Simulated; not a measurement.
# Self-trapping of an added hole in CsBr (Fm-3m), part 2 of 2

Aim: find out whether an added hole stays on a pair of Br atoms pulled together in CsBr (Fm-3m) by distorting the lattice there, how its energy compares with the band edge, and how the answer depends on the level of theory. The model is a cell of 128 host atoms.

Plane-wave PAW DFT, HSE06; relaxation of all atoms of a supercell at fixed charge in a uniform background.

So far. Step 2 (Relaxation with the hole, HSE06): Largest moments: 0.40 μB on Br20, 0.40 μB on Br52 and 0.00 μB on Cs27. The sizes of the moments in the atoms' spheres add to about 0.8 μB, shared by 2.0 atoms in effect, 99 % of it within 3.2 Å of the largest: the carrier is localised at or next to the trial site. Step 3 (The states that it is compared with): The hole binds Br20 and Br52 into a pair, 5.09 Å apart without it and 2.89 Å with it.

In doubt: a hybrid run on one k-point (step 4), which bears on gaps, levels and energies; the hybrid run may have settled on a false gap or state (in some of the runs), so the values of those runs are not to be relied on.

### Step 4. States in the gap, HSE06

Level of this step: plane-wave PAW DFT, HSE06; single point of a supercell at fixed charge in a uniform background.

A single point on the relaxed atoms asks for the levels and how far each is spread.

qp1_M1_trap.hyb/input.yaml

```yaml
crystal:
  checkpoint: "../qp1_M1_trap.hrelax.run"
  host: checkpoint
total_charge: 1
basis:
  ecutwfc: 420
  xc_grid: 2
hamiltonian:
  xc: hse06
kpoints:
  mp_grid: { grid: [1, 1, 1] }
magnetization:
  spin_polarized: true
  initial_magnetization: 1
  spin_locking: { lock_magnetization: hard }
scf:
  occupations: { method: fixed }
  max_iter: 80
output:
  forces: true
  charged_corrections:
    epsilon: 2.65
    static_epsilon: 5.78
    defect_position: [0.25, 0.625, 0.375]
  eigenvalues: true
  eigenstates: { localisation: true }
  efg: {}
checkpoint:
  read: "../qp1_M1_trap.hrelax.run"
  write: "../qp1_M1_trap.hyb.run"
  compress: false
  write_wavefunctions: true
  write_every: 100000
```

Started as:

```sh
> dft run input.yaml --threads 32 --pin off --max-ram 131891MiB --backend cuda --events-out ev --progress --plain --runs-dir out
```

Numbers of over 12 decimals in the logs are rounded to 6 here.

Output:

```text
[...]
crystal.checkpoint: the structure is that of <dir>, a `relax` run, at its step 7: its result, under hse06 at a charge of 1 e; 128 atoms read, 2 with a starting moment; crystal.structure_sha256 for this input is
Cs: output.efg is read without spin–orbit coupling, which moves field gradients at and beside such atoms by some per cent and up to a factor of two; PAW files take it under magnetization.noncollinear and magnetization.spin_orbit
[...]
device memory: the entry about to start is reckoned to put 26.4 GiB on a device that reports 182.5 GiB free
GPU FFT provider: cuFFT
GPU libraries: cuBLAS 13.8.1, cuFFT 12.4.0, cuSOLVER 12.3.2
GPU matrix products: emulated (plane waves: as basis.precision tells), large ones in fixed point in workspaces of 1.00 GiB
Crystal: 128 atoms, lattice volume = 5960.199 Å³
Basis set: ecut = 420 eV, 116125 PW (Γ), exchange–correlation on 288×288×288 points (8 copies of the dense FFT grid, shifted against one another)
Bands: 640, of which v1, the nominal top of the filled ones, is band 512 counted from 1 (511 counted from 0)
Symmetry: 1 space group operations
[...]
k-points: 1
[...]
Stability of the state it starts from, as read at its close in the collinear treatment: not read, because the functional holds exact exchange (a hybrid, or Hartree-Fock), whose exchange loop this test does not read (fock_operator); its run was given moments
[...]
GPU buffer pool allocated for 2985984 grid points (all kernels)
GPU transforms: local potential and band sums: pruned to the plane-wave sphere, on 144×144×144
[...]
SCF 2 converged in 4 iterations: F = -541729.644778 eV  dr2 = 2.23e-11
[...]
the search or the solves at the SCF's close seem to have found levels that the self-consistency loop had missed (the run counts 1). By its estimate they hold under 1e-12 electrons; where the run keeps them, the occupations were computed again with them
this state was not tested for a lower state beside it, because the functional holds exact exchange (a hybrid, or Hartree-Fock), whose exchange loop this test does not read (fock_operator); [...]
[...]
Magnetization: 1.0000 μB (512.0000 up, 511.0000 down)
Absolute magnetization: 1.0995 μB (∫|ρ↑−ρ↓|, with the PAW one-centre terms)
[...]
Per-site moments (μB) at R_I (Å): [(2.7798428075378956e-6, 1.446443), (-3.2000502686252155e-7, 1.478295), (-1.6179117984741947e-6, 1.474230), [... 6 left out ...]
Free energy (F): -541729.644778 eV
[...]
Internal energy: -541729.644778 eV  (E = F + TS)
E sigma→0 (E₀):  -541729.644778 eV
Fermi energy:    0.662689 (↑ 0.662668, ↓ 0.662689) eV
[...]
--- Forces (eV/Å), atoms counted from 1 ---
  atom   1  Cs     0.00044402    -0.00851693    -0.00218609
  atom   2  Br    -0.00223361     0.00197840    -0.00200222
  [... 4 atoms left out ...]
  [... 122 more lines of this table ...]
  max |Σ_I F_I| component: 1.75e-5 eV/Å
--- PAW observables at the nuclei: V_zz in 10²¹ V/m², potentials from the cell's mean, atoms counted from 1 ---
  [...]
--- Charged-cell corrections in eV (Makov–Payne, q = +1.000 e, ε = 2.650 of the electrons, 5.780 with the ions) ---
[...]
E_corr1          = +0.432808  (monopole, q²α_M/2εL)
  F Makov-Payne    = n/a  (the rows are of the electrons' constant alone; dft place-levels tells what screens the charge)
[...]
--- Band table (eV) ---
[...]
```

The job ended after 55 s (1 × NVIDIA GB200 with 32 threads of Arm Neoverse V2, shared host; peak memory 6.6 GiB; 7.9 min of CPU time).

States next to the filling edge at the first k-point, on the run's own zero (eigenstates.tsv). The participation number counts the atoms that a state is spread over, of 128; bands count from 0.

```
spin  band  energy (eV)  occupation  participation  largest share on  share
down   505        0.649        1.00           39.4             Br114   0.04
down   506        0.649        1.00           35.1             Br108   0.06
down   507        0.656        1.00           30.6             Br106   0.06
down   508        0.656        1.00           45.3             Br106   0.04
down   509        0.661        1.00           46.1             Br128   0.03
down   510        0.663        1.00           37.8             Br106   0.05
down   511        2.165        0.00            2.2              Br20   0.48
down   512        6.185        0.00          112.3              Br20   0.02
down   513        6.800        0.00          121.9              Cs53   0.01
down   514        6.802        0.00          121.5              Cs21   0.01
down   515        6.817        0.00          120.2              Cs21   0.01
  up   506        0.649        1.00           39.4             Br114   0.04
  up   507        0.649        1.00           34.6             Br108   0.06
  up   508        0.656        1.00           30.6             Br106   0.06
  up   509        0.656        1.00           45.4             Br106   0.04
  up   510        0.661        1.00           46.2             Br128   0.03
  up   511        0.663        1.00           37.7             Br106   0.05
  up   512        6.178        0.00          108.7              Br20   0.02
  up   513        6.801        0.00          121.6              Cs27   0.01
  up   514        6.801        0.00          122.0              Cs21   0.01
  up   515        6.816        0.00          119.8              Cs21   0.01
  up   516        7.025        0.00           31.9              Br20   0.08
```

Under HSE06 at the zone centre alone, the highest filled state is spin up, spread over 38 of 128 atoms, and the lowest empty one, 1.50 eV above it, is spin down, spread over 2 of 128 atoms.

The largest moments in the atoms' spheres: Br20 0.40, Br52 0.40, Cs53 0.00, Cs59 0.00, Cs91 0.00, Cs85 0.00 μB.

Contact couplings A = (2/3) μ0 ge μB gN μN ρs / (2S h), for each element's most abundant magnetic isotope:

```csv
atom,isotope,distance from the centre (Å),contact spin density (e/Å³),A (MHz)
Br52,79Br,1.45,1.69,280.9
Br20,79Br,1.44,1.69,280.9
Cs59,133Cs,3.19,-0.0715,-6.3
Cs53,133Cs,3.20,-0.0715,-6.3
Cs85,133Cs,5.72,0.0161,1.4
Cs91,133Cs,5.71,0.0161,1.4
Cs21,133Cs,5.72,0.0160,1.4
Cs27,133Cs,5.71,0.0160,1.4
Br22,79Br,4.43,-0.00178,-0.3
Br28,79Br,4.43,-0.00178,-0.3
```

Uncorrected and at zero smearing, the relaxed cell lies 0.15 eV below the carrier in the undistorted cell.

This is not yet the binding energy: the image correction is missing, and with exact exchange at one k-point the spread carrier of the reference is itself shifted by a finite-cell term.

### Step 5. Placing the level against the band edges

A charged cell interacts with its images and has another zero of potential than the host, so place-levels corrects and aligns it with a run of the defect-free crystal.

levels.hyb.yaml

```yaml
host:
  run: host.hyb.run
states: [qp1_M1_trap.hyb.run, q0_ideal.hyb.run, q0_M2_trap.hyb.run]
geometry_from:
  qp1_M1_trap.hyb.run: qp1_M1_trap.hrelax.run
  q0_ideal.hyb.run: q0_ideal.hrelax.run
  q0_M2_trap.hyb.run: q0_M2_trap.hrelax.run
chemical_potentials: {}
```

Started as:

```sh
> dft place-levels levels.hyb.yaml -- --threads 32 --pin off --max-ram 131891MiB
```

Output:

```text
[...]
(+1/0) 0.045 eV beneath the valence edge, in the valence band
formation energy of charge +1: +0.045 eV with the Fermi level at the valence edge
formation energy of charge 0: -0.000 eV with the Fermi level at the valence edge
  edges by hse06, gap 5.603 eV; the host is sampled to repeats of 20.35 Å
  the defect's cells are sampled to repeats of 20.35 Å, like sampling
  charge +1: -541729.4374 eV with its correction of +0.207 eV, at epsilon 5.78, aligned at sites: +0.0089 eV, mean over 32 atomic sites at or beyond 10.18 Å from the defect at [0.2500, 0.6250, 0.3750], with +0.001950 for the charge's moments and without [...]
  charge +1: by its spins about the atoms it stands at 0.250 0.625 0.375, with an rms radius of about 1.7 Å (1.4 0.7 0.7 Å across the planes of the cell's vectors)
  charge 0: +0.000 eV for its dipole among its images, +0.000 omitted
  charge 0: states[2] (q0_M2_trap.hyb.run) stands 5.371 eV higher, with a moment of 2.00 μB against 0.00
  of the host: a hybrid's levels can ripple along a path where its exchange mesh is coarse, and an extremum then takes the crest, of which none of its warnings tells: converge the edges in the exchange mesh (kpoints.mp_grid)
  of states[0] (qp1_M1_trap.hyb.run): its only k-point is the zone centre, where a defect's energies can be off by tenths of an eV or more: see "From the zone centre to a mesh" in the quickstart; [...]
  of states[1] (q0_ideal.hyb.run): its only k-point is the zone centre, where a defect's energies can be off by tenths of an eV or more: see "From the zone centre to a mesh" in the quickstart
  of states[2] (q0_M2_trap.hyb.run): its only k-point is the zone centre, where a defect's energies can be off by tenths of an eV or more: see "From the zone centre to a mesh" in the quickstart; [...]
```

Run time: 0.32 s. Hardware: 32 threads.

Counted from the neutral cell, this state lies 0.04 eV above a free hole at the valence top.

### Step 6. Koopmans check

With the atoms held, the hole is filled again. If the energy is linear in the filling of the trapped state, its one-particle level equals the difference of the two total energies; the miss tells whether the cure for self-interaction is too weak or too strong.

vertical.hyb.yaml

```yaml
host:
  run: host.hyb.run
states: [qp1_M1_trap.hyb.run, q0_ideal.hyb.run, q0_M2_trap.hyb.run]
geometry_from:
  qp1_M1_trap.hyb.run: qp1_M1_trap.hrelax.run
  q0_ideal.hyb.run: q0_ideal.hrelax.run
  q0_M2_trap.hyb.run: q0_M2_trap.hrelax.run
  qp1_M1_trap.hyb.at_q0.run: qp1_M1_trap.hrelax.run
chemical_potentials: {}
epsilon: 2.65
static_epsilon: 5.78
vertical:
  - { from: qp1_M1_trap.hyb.run, to: qp1_M1_trap.hyb.at_q0.run, alignment: { sites: { defect_position: [0.25, 0.625, 0.375] } } }
```

Started as:

```sh
> dft place-levels vertical.hyb.yaml -- --threads 32 --pin off --max-ram 131891MiB
```

Output:

```text
[...]
(+1/0) 0.045 eV beneath the valence edge, in the valence band
formation energy of charge +1: +0.045 eV with the Fermi level at the valence edge
formation energy of charge 0: -0.000 eV with the Fermi level at the valence edge
vertical +1 to 0: -3.421 eV against the conduction edge, +2.183 eV against the valence edge
  from vertical[0].from (qp1_M1_trap.hyb.run) to vertical[0].to (qp1_M1_trap.hyb.at_q0.run): correction +0.031 eV (with +0.000 eV of the moments' energy among images, +0.000 omitted), at epsilon 2.65, the first's at 5.78; [...]
  one-particle level at charge +1: +1.142 eV over the valence edge, correction -0.409 eV
  of that level: its mesh has one k-point along a cell vector, or a list of points, so that it can be tenths of an eV off: output.eigenstates.nscf_kmesh removes part of the error, and two divisions an axis in kpoints.mp_grid remove most of it
  one-particle level at charge 0: +3.189 eV over the valence edge, correction +0.471 eV
[...]
edges by hse06, gap 5.603 eV; the host is sampled to repeats of 20.35 Å
  the defect's cells are sampled to repeats of 20.35 Å, like sampling
[...]
charge +1: by its potential at epsilon 2.65 it stands at 0.250 0.625 0.375, with an rms radius of about 1.2 Å (1.2 0.0 0.0 Å across the planes of the cell's vectors)
  charge 0: +0.000 eV for its dipole among its images, +0.000 omitted
[...]
of vertical[0].from (qp1_M1_trap.hyb.run): its only k-point is the zone centre, where a defect's energies can be off by tenths of an eV or more: see "From the zone centre to a mesh" in the quickstart; [...]
  of vertical[0].to (qp1_M1_trap.hyb.at_q0.run): its only k-point is the zone centre, where a defect's energies can be off by tenths of an eV or more: see "From the zone centre to a mesh" in the quickstart; [...]
```

The job ended after 0.53 s (32 threads).

For the trial state:

```
vertical level from total energies (eV)  its correction (eV)  one-particle level at charge +1 (eV)  at charge 0 (eV)
                                   2.18                 0.03                                  1.14              3.19
```

All above the valence top and corrected for the images. The level at charge +1 misses the vertical level by 1.04 eV.

### Step 7. Relaxing again with PBEsol

The relaxed structure is now handed to a plain semilocal functional and relaxed again, to see what is left without exact exchange or U. The start is the structure of HSE06.

qp1_M1_trap.semirelax/input.yaml

```yaml
crystal:
  checkpoint: "../qp1_M1_trap.hrelax.run"
  host: checkpoint
total_charge: 1
basis:
  ecutwfc: 420
  xc_grid: 2
hamiltonian:
  xc: pbesol
kpoints:
  mp_grid: { grid: [1, 1, 1] }
magnetization:
  spin_polarized: true
  initial_magnetization: 1
  spin_locking: { lock_magnetization: hard }
scf:
  occupations: { method: fermi_dirac, width: 0.01 }
  max_iter: 80
output:
  forces: true
  charged_corrections:
    epsilon: 2.65
    static_epsilon: 5.78
    defect_position: [0.25, 0.625, 0.375]
relax:
  f_tol: 0.02
  max_steps: 60
  escape_saddle: false
checkpoint:
  read: "../qp1_M1_trap.hrelax.run"
  write: "../qp1_M1_trap.semirelax.run"
  compress: false
  write_wavefunctions: true
  write_every: 100000
```

Started as:

```sh
> dft run input.yaml --threads 32 --pin off --max-ram 131891MiB --backend cuda --events-out ev --progress --plain --runs-dir out
```

The job ended after 10 s (1 × NVIDIA GB200 with 32 threads; peak memory 6.6 GiB).

The relaxation took 3 steps and gained 0.01 eV.

From the single point at the end of this step. Largest moments: 0.38 μB on Br20, 0.38 μB on Br52 and 0.00 μB on Br30. The sizes of the moments in the atoms' spheres add to about 0.8 μB, shared by 2.1 atoms in effect, 97 % of it within 3.2 Å of the largest: the carrier is localised at or next to the trial site.

Uncorrected, this state lies 0.31 eV above the carrier in the undistorted cell, so it isn't favoured at this level.

The energy against the free carrier goes from 0.04 eV (HSE06) to 0.50 eV, and the gap from 5.60 to 4.33 eV.

### Step 8. Atoms held, PBE0 (α = 0.4)

With the atoms held, the functional goes from a screened to an unscreened hybrid or back, so both the share and the range of exact exchange change.

qp1_M1_trap.hyb2/input.yaml

```yaml
crystal:
  checkpoint: "../qp1_M1_trap.hrelax.run"
  host: checkpoint
total_charge: 1
basis:
  ecutwfc: 420
  xc_grid: 2
hamiltonian:
  xc: { preset: pbe0, exx: 0.4 }
kpoints:
  mp_grid: { grid: [1, 1, 1] }
magnetization:
  spin_polarized: true
  initial_magnetization: 1
  spin_locking: { lock_magnetization: hard }
scf:
  occupations: { method: fixed }
  max_iter: 80
output:
  forces: true
  charged_corrections:
    epsilon: 2.65
    static_epsilon: 5.78
    defect_position: [0.25, 0.625, 0.375]
  eigenvalues: true
  eigenstates: { localisation: true }
  efg: {}
checkpoint:
  read: "../qp1_M1_trap.hrelax.run"
  write: "../qp1_M1_trap.hyb2.run"
  compress: false
  write_wavefunctions: true
  write_every: 100000
```

The job ended after 69 s (1 × NVIDIA GB200 with 32 threads; peak memory 6.8 GiB).

Largest moments: 0.40 μB on Br20, 0.40 μB on Br52 and 0.00 μB on Cs27. The sizes of the moments in the atoms' spheres add to about 0.8 μB, shared by 2.0 atoms in effect, 99 % of it within 3.2 Å of the largest: the carrier is localised at or next to the trial site.

The energy against the free carrier goes from 0.04 eV (HSE06) to -0.96 eV, and the gap from 5.60 to 7.46 eV.

### Step 9. All levels of theory side by side

```csv
level of theory,atoms,gap (eV),atoms that share the moment,localised,energy against the free hole (eV),Koopmans miss (eV),time for the trial state
HSE06 †,relaxed,5.60,2.0,yes,0.04,-1.04,4.8 min
PBEsol,relaxed,4.33,2.1,yes,0.50,-,22 s
PBE0 (α = 0.4) †,held,7.46,2.0,yes,-0.96,-0.13,69 s
```

† Here the hybrid relaxation or its single point carries a warning about the state that it reached (a narrow gap in its semilocal warm-up or between frontier levels), so a lower state with the carrier may exist.

### Step 10. Summary of results

```yaml
carrier_localised_pbesol: yes
state_found_lowest_state_in_doubt_hse06: localised
```

With HSE06 the hole is localised, shared by Br20 and Br52, and lies within 0.1 eV of the free carrier (0.04 eV), too close to call. HSE06 misses the Koopmans condition by 1.04 eV, while PBE0 (α = 0.4) (atoms held) comes near it and gives -0.96 eV, which is the better guide. The hybrid relaxation or its single point carries a warning about the state that it reached (a narrow gap in its semilocal warm-up or between frontier levels), so a lower state with the carrier may exist; the numbers describe the state found. The hole binds Br20 and Br52 into a pair, 5.09 Å apart without it and 2.89 Å with it (HSE06). It stays localised at every relaxed level of theory in the table, while the energy, each against its own band edge, runs from 0.04 to 0.50 eV. With PBEsol the localised state lies above the free carrier, so it is only metastable there. PBE0 (α = 0.4) (atoms held) meets the Koopmans condition for the level at charge +1 within 0.13 eV, which is inside the error of levels at one k-point in a cell of this size. A relaxation step took 33 s with HSE06 and 3.5 s with PBEsol. The point with the carrier in the undistorted cell ran without the search for lower states. One trial site was relaxed, so another site or form can lie lower. What this leaves open: spin–orbit coupling, which can matter with heavy atoms, is left out.

[Logs are printed without paths, hosts, clocks, repeated set-up lines and the standing remarks that a program may print on its own settings, such as how far it seeks lower states.]

[Hosts, paths, dates, database ids (printed as entryN), source tags and the programs' standing remarks are cut or masked in the printed files.]

[For some hosts the program warned that the k-mesh of the response run may be too coarse for force constants and the static dielectric constant; such warnings are not shown here.]
